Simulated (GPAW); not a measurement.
# Cu K-edge XANES of Cu2Se (Fm-3m), part 3 of 3

What does one-electron theory with a core hole give for the Cu K edge of Cu2Se (Fm-3m)?

GPAW 26.7.0; X-ray absorption from dipole matrix elements to empty bands, plane-wave PAW LDA.

So far. Step 5 (Spectrum with XCH, Cu atom 2): Main maxima below 30 eV (height): 3.4 eV (1.26), 9.0 eV (1.27), 12.0 eV (1.59) and 24.8 eV (1.03).  Step 5 (Spectrum with XCH, Cu atom 2): The total-energy difference is 8991.66 eV. One term is added: -29.79 eV, since the hole is spin-paired here and a spin-polarised one costs that much less in the free atom (computed apart). The photon energy is then 8961.87 eV. The tabulated edge of the element is 8979 eV.

## Step 7: Spectrum with XCH, Cu atom 2

A smaller cell brings the holes closer; here they are 4.1 Å apart.

Changed against the first core-hole run: supercell atoms from 18 to 3; the field's mesh follows (3×3×3 to 5×5×5).

xas.py reads:

```python
import numpy as np
from ase import Atoms
from ase.parallel import parprint, paropen
from gpaw import GPAW, PW, FermiDirac, Mixer, MixerDif, setup_paths
from gpaw.test import gen
setup_paths.insert(0, '.')
gen('Cu', name='fch1s', xcname='LDA', corehole=(1, 0, 1), write_xml=True)
from gpaw.mpi import world
world.barrier()

atoms = Atoms('SeCu2',
    cell=[[0, 2.901009, 2.901009],
     [2.901009, 0, 2.901009],
     [2.901009, 2.901009, 0]],
    scaled_positions=[[0, 0, 0],
     [0.25, 0.25, 0.25],
     [0.75, 0.75, 0.75]],
    pbc=True)
atoms.calc = calc = GPAW(legacy_gpaw=True, mode=PW(430), xc='LDA', setups={1: 'fch1s'},
    kpts={'size': (5, 5, 5), 'gamma': True}, occupations=FermiDirac(0.1),
    charge=-1, mixer=Mixer(0.1, 5, 50), maxiter=150,
    convergence={'density': 0.0001}, txt='scf.txt')
energy = atoms.get_potential_energy() + calc.get_reference_energy()
ef = calc.get_fermi_level()
out = dict(energy=energy, fermi=ef, forces=atoms.get_forces().tolist())
parprint(f'all-electron energy {energy:.4f} eV, Fermi level {ef:.4f} eV')
ev = np.array([[calc.get_eigenvalues(k, s) for k in range(len(calc.get_ibz_k_points()))] for s in range(calc.get_number_of_spins())])
out['homo'], out['lumo'], out['counts'] = ev[ev < ef].max(), ev[ev > ef].min(), sorted(set((ev < ef).sum((0, 2)).tolist()))
out['filled'] = (ev[:, 0] < ef).sum(1).tolist()

from ase.units import Ha
from gpaw.xas import dipole_matrix_elements
nb = int(calc.get_number_of_electrons() / 2) + 32
top = nb
nscf = calc.fixed_density(kpts={'size': (6, 6, 6), 'gamma': True},
    convergence={'eigenstates': 1.0}, txt='nscf.txt')
nscf.diagonalize_full_hamiltonian(nbands=nb)
cell = atoms.cell.array
ops = [cell.T @ U.T @ np.linalg.inv(cell.T) for U in nscf.wfs.kd.symmetry.op_scc]
E = np.arange(-6, 34, 0.1)
fwhm = np.interp(E, [4, 25], [1.55, 3.5])
Y, X, zero, highest = 0, 0, 1e9, 1e9
for spin in range(nscf.get_number_of_spins()):
    wfs = nscf.wfs
    A = dipole_matrix_elements(wfs.setups[1])
    eps = np.zeros((wfs.kd.nibzkpts, nb))
    d = np.zeros((3, A.shape[1], wfs.kd.nibzkpts, nb), complex)
    for kpt in wfs.kpt_u:
        if kpt.s == spin and 1 in kpt.P_ani:
            eps[kpt.k] = kpt.eps_n * Ha
            d[:, :, kpt.k] = (kpt.weight * wfs.nspins / 2) ** 0.5 * np.inner(A, kpt.P_ani[1])
    world.sum(eps)
    world.sum(d)
    T = np.einsum('amkn,bmkn->abkn', d, d.conj()).real
    T = sum(np.einsum('ai,ijkn,bj->abkn', R, T, R) for R in ops) / len(ops)
    empty = eps > ef
    zero, highest = min(zero, eps[empty].min()), min(highest, eps[:, top - 1].min())
    lines = [(eps, T, empty)] if spin == 0 else lines + [(eps, T, empty)]
for eps, T, empty in lines:
    f = np.einsum('aakn->akn', T).reshape(3, -1)
    x = eps.ravel() - zero
    w = np.interp(x, E, fwhm) / 2.35482
    g = np.exp(-0.5 * ((E[:, None] - x) / w) ** 2) / (w * (2 * np.pi) ** 0.5)
    Y = Y + (f * empty.ravel()) @ g.T
    X = X + (f * ~empty.ravel()) @ g.T
out.update(E=E.round(2).tolist(), xas=Y.tolist(), xes=X.tolist(), zero=zero, valid=highest - zero, nk=len(eps), nb=nb)
for i in range(0, len(E), 10):
    parprint(f'{E[i]:7.2f}', *(f'{v:10.3e}' for v in Y[:, i]))
import json
with paropen('out.json', 'w') as f:
    json.dump(out, f)
```

On the command line:

```
$ OMP_NUM_THREADS=1 mpirun -n 4 gpaw python xas.py
```

Numbers of over 12 decimals in the logs are rounded to 6 here.

The log of the run:

```text
Input parameters:
  charge: -1
  convergence: {density: 0.0001}
  kpts: {gamma: True,
         size: (5, 5, 5)}
  maxiter: 150
  mixer: {backend: pulay,
          beta: 0.1,
          method: separate,
          nmaxold: 5,
          weight: 50}
  mode: {ecut: 430.0,
         name: pw}
  occupations: {fixmagmom: False,
                name: fermi-dirac,
                width: 0.1}
  setups: {1: fch1s}

Initialize ...

[...]
*d    :     0.252057
--------------------------------

Diagonalizing with gridspacing h=0.050

state   all-electron     PAW
-------------------------------
4s:      -0.517664    -0.517809
4p:      -0.294182    -0.294289
3d:      -0.747943    -0.748405
*f:                   -0.018700
-------------------------------
all-electron energy -146940.4322 eV, Fermi level 8.1702 eV
[...]
32.00  1.323e-07  1.323e-07  1.323e-07
  33.00  1.153e-07  1.153e-07  1.153e-07
[key lines of the parts left out:]
Converged after 17 iterations.
Dipole moment: (-0.328112, -0.328112, -0.328112) |e|*Ang
Free energy:    -20.003448
Fermi level: 8.17018
```

Elapsed: 19 s, on 4 MPI ranks of Arm Neoverse V1, shared host; peak memory 0.3 GiB; 74 s of CPU time.

These settings depart from the first run's and aren't meant as converged.

Against the first run the r.m.s. difference is 10 %. The highest intensity below 24 eV goes from 12.0 eV (1.59) to 10.6 eV (1.62).

| E (eV) | first run | this run |
| --- | --- | --- |
| -2.0 | 0.00 | 0.00 |
| -0.5 | 0.06 | 0.07 |
| 1.0 | 0.52 | 0.49 |
| 2.5 | 0.90 | 0.99 |
| 4.0 | 1.13 | 0.89 |
| 5.5 | 0.88 | 1.03 |
| 7.0 | 1.08 | 1.03 |
| 8.5 | 1.25 | 1.18 |
| 10.0 | 1.24 | 1.54 |
| 11.5 | 1.54 | 1.52 |
| 13.0 | 1.46 | 1.38 |
| 14.5 | 0.99 | 0.94 |
| 16.0 | 0.72 | 0.63 |
| 17.5 | 0.67 | 0.67 |
| 19.0 | 0.73 | 0.83 |
| 20.5 | 0.81 | 0.86 |
| 22.0 | 0.83 | 0.83 |
| 23.5 | 0.96 | 1.00 |
| 25.0 | 1.02 | 1.07 |
| 26.5 | 0.94 | 0.91 |
| 28.0 | 0.87 | 0.90 |
| 29.5 | 0.97 | 1.02 |
| 31.0 | 0.99 | 0.88 |

## Step 8: What the core hole does

Both curves are counted from their own zero, so only the shift of weight within the empty states shows.

| E (eV) | no hole | XCH |
| --- | --- | --- |
| -2.0 | 0.00 | 0.00 |
| -1.0 | 0.01 | 0.01 |
| 0.0 | 0.06 | 0.17 |
| 1.0 | 0.25 | 0.52 |
| 2.0 | 0.41 | 0.68 |
| 3.0 | 0.66 | 1.17 |
| 4.0 | 0.96 | 1.13 |
| 5.0 | 0.91 | 0.88 |
| 6.0 | 0.76 | 0.93 |
| 7.0 | 0.95 | 1.08 |
| 8.0 | 0.98 | 1.21 |
| 9.0 | 1.10 | 1.27 |
| 10.0 | 1.28 | 1.24 |
| 11.0 | 1.38 | 1.42 |
| 12.0 | 1.52 | 1.59 |
| 13.0 | 1.61 | 1.46 |
| 14.0 | 1.70 | 1.15 |
| 15.0 | 1.50 | 0.86 |
| 16.0 | 1.11 | 0.72 |
| 17.0 | 0.84 | 0.67 |
| 18.0 | 0.75 | 0.67 |
| 19.0 | 0.76 | 0.73 |
| 20.0 | 0.86 | 0.79 |
| 21.0 | 0.95 | 0.81 |
| 22.0 | 0.96 | 0.83 |
| 23.0 | 0.91 | 0.91 |
| 24.0 | 0.95 | 1.00 |
| 25.0 | 1.07 | 1.02 |
| 26.0 | 1.15 | 0.98 |
| 27.0 | 1.11 | 0.90 |
| 28.0 | 1.00 | 0.87 |
| 29.0 | 0.98 | 0.92 |
| 30.0 | 1.07 | 1.01 |
| 31.0 | 1.13 | 0.99 |

With each curve scaled to its own mean, the area from −2 to 6 eV with the hole is 5.0 against 3.6, and the centre of weight from −1 to 20 eV moves by -1.1 eV: the hole pulls the absorber's empty states down.

## Step 9: Summary of results

| Item | Value |
| --- | --- |
| absorber and edge | Cu K, atom 2 of the ground-state input (counted from 1) |
| surroundings | 4 Se at 2.51 Å (tetrahedral, site symmetry -43m) |
| highest intensity below 24 eV | 12.0 eV above the zero, height 1.59 |
| photon energy of the zero, with the added terms | 8961.9 eV (raw 8991.7 eV; LDA puts this hole about 18 eV below PBE, itself good to a few eV) |

In words: The Cu K edge of atom 2, with 4 Se at 2.51 Å (tetrahedral, site symmetry -43m), has its highest intensity of the first 24 eV at 12.0 eV above the zero, near 8974 eV in photon energy (LDA puts this hole about 18 eV below PBE, itself good to a few eV), 1.6 times the mean level of the first 20 eV (Gaussian full width 1.55 eV up to 4 eV, rising linearly to 3.5 eV at 25 eV). With each curve scaled to its own mean, the area from −2 to 6 eV with the hole is 5.0 against 3.6, and the centre of weight from −1 to 20 eV moves by -1.1 eV: the hole pulls the absorber's empty states down. A cell with holes 4.1 Å apart changes the curve by 10 % r.m.s. (9 % after the best shift). 1 further run of this session is left out of this account as redundant. The script folds with a Gaussian, whereas the core hole's own line is a Lorentzian, so the onset is too steep and the first peak too high. The unit cell's mesh shows no gap over 0.35 eV. That is right for a metallic compound; for a small-gap or correlated insulator it would be the fault of the functional or of the assumed magnetic order, and the hole would be screened too well. The mesh is coarse (0.36 Å⁻¹ between points), so small maxima may be mesh ripples. The structure is a computed Materials Project entry and may be a hypothetical form.

[Banner, clock and machine lines of the logs are left out without a mark of their own.]

[Logs are printed without paths, hosts, clocks, repeated set-up lines and the standing remarks that a program may print on its own settings, such as how far it seeks lower states.]

[Hosts, paths, dates, database ids (printed as entryN), source tags and the programs' standing remarks are cut or masked in the printed files.]

[Lists of maxima count a maximum above −3 eV only where it reaches 4 % of the highest in the window and stands out from its surroundings by 2 % of it (1.5 % where it reaches 55 %); shoulders and weaker maxima are passed over, and of the rest the first, up to two pre-edge ones and the few strongest are named.]
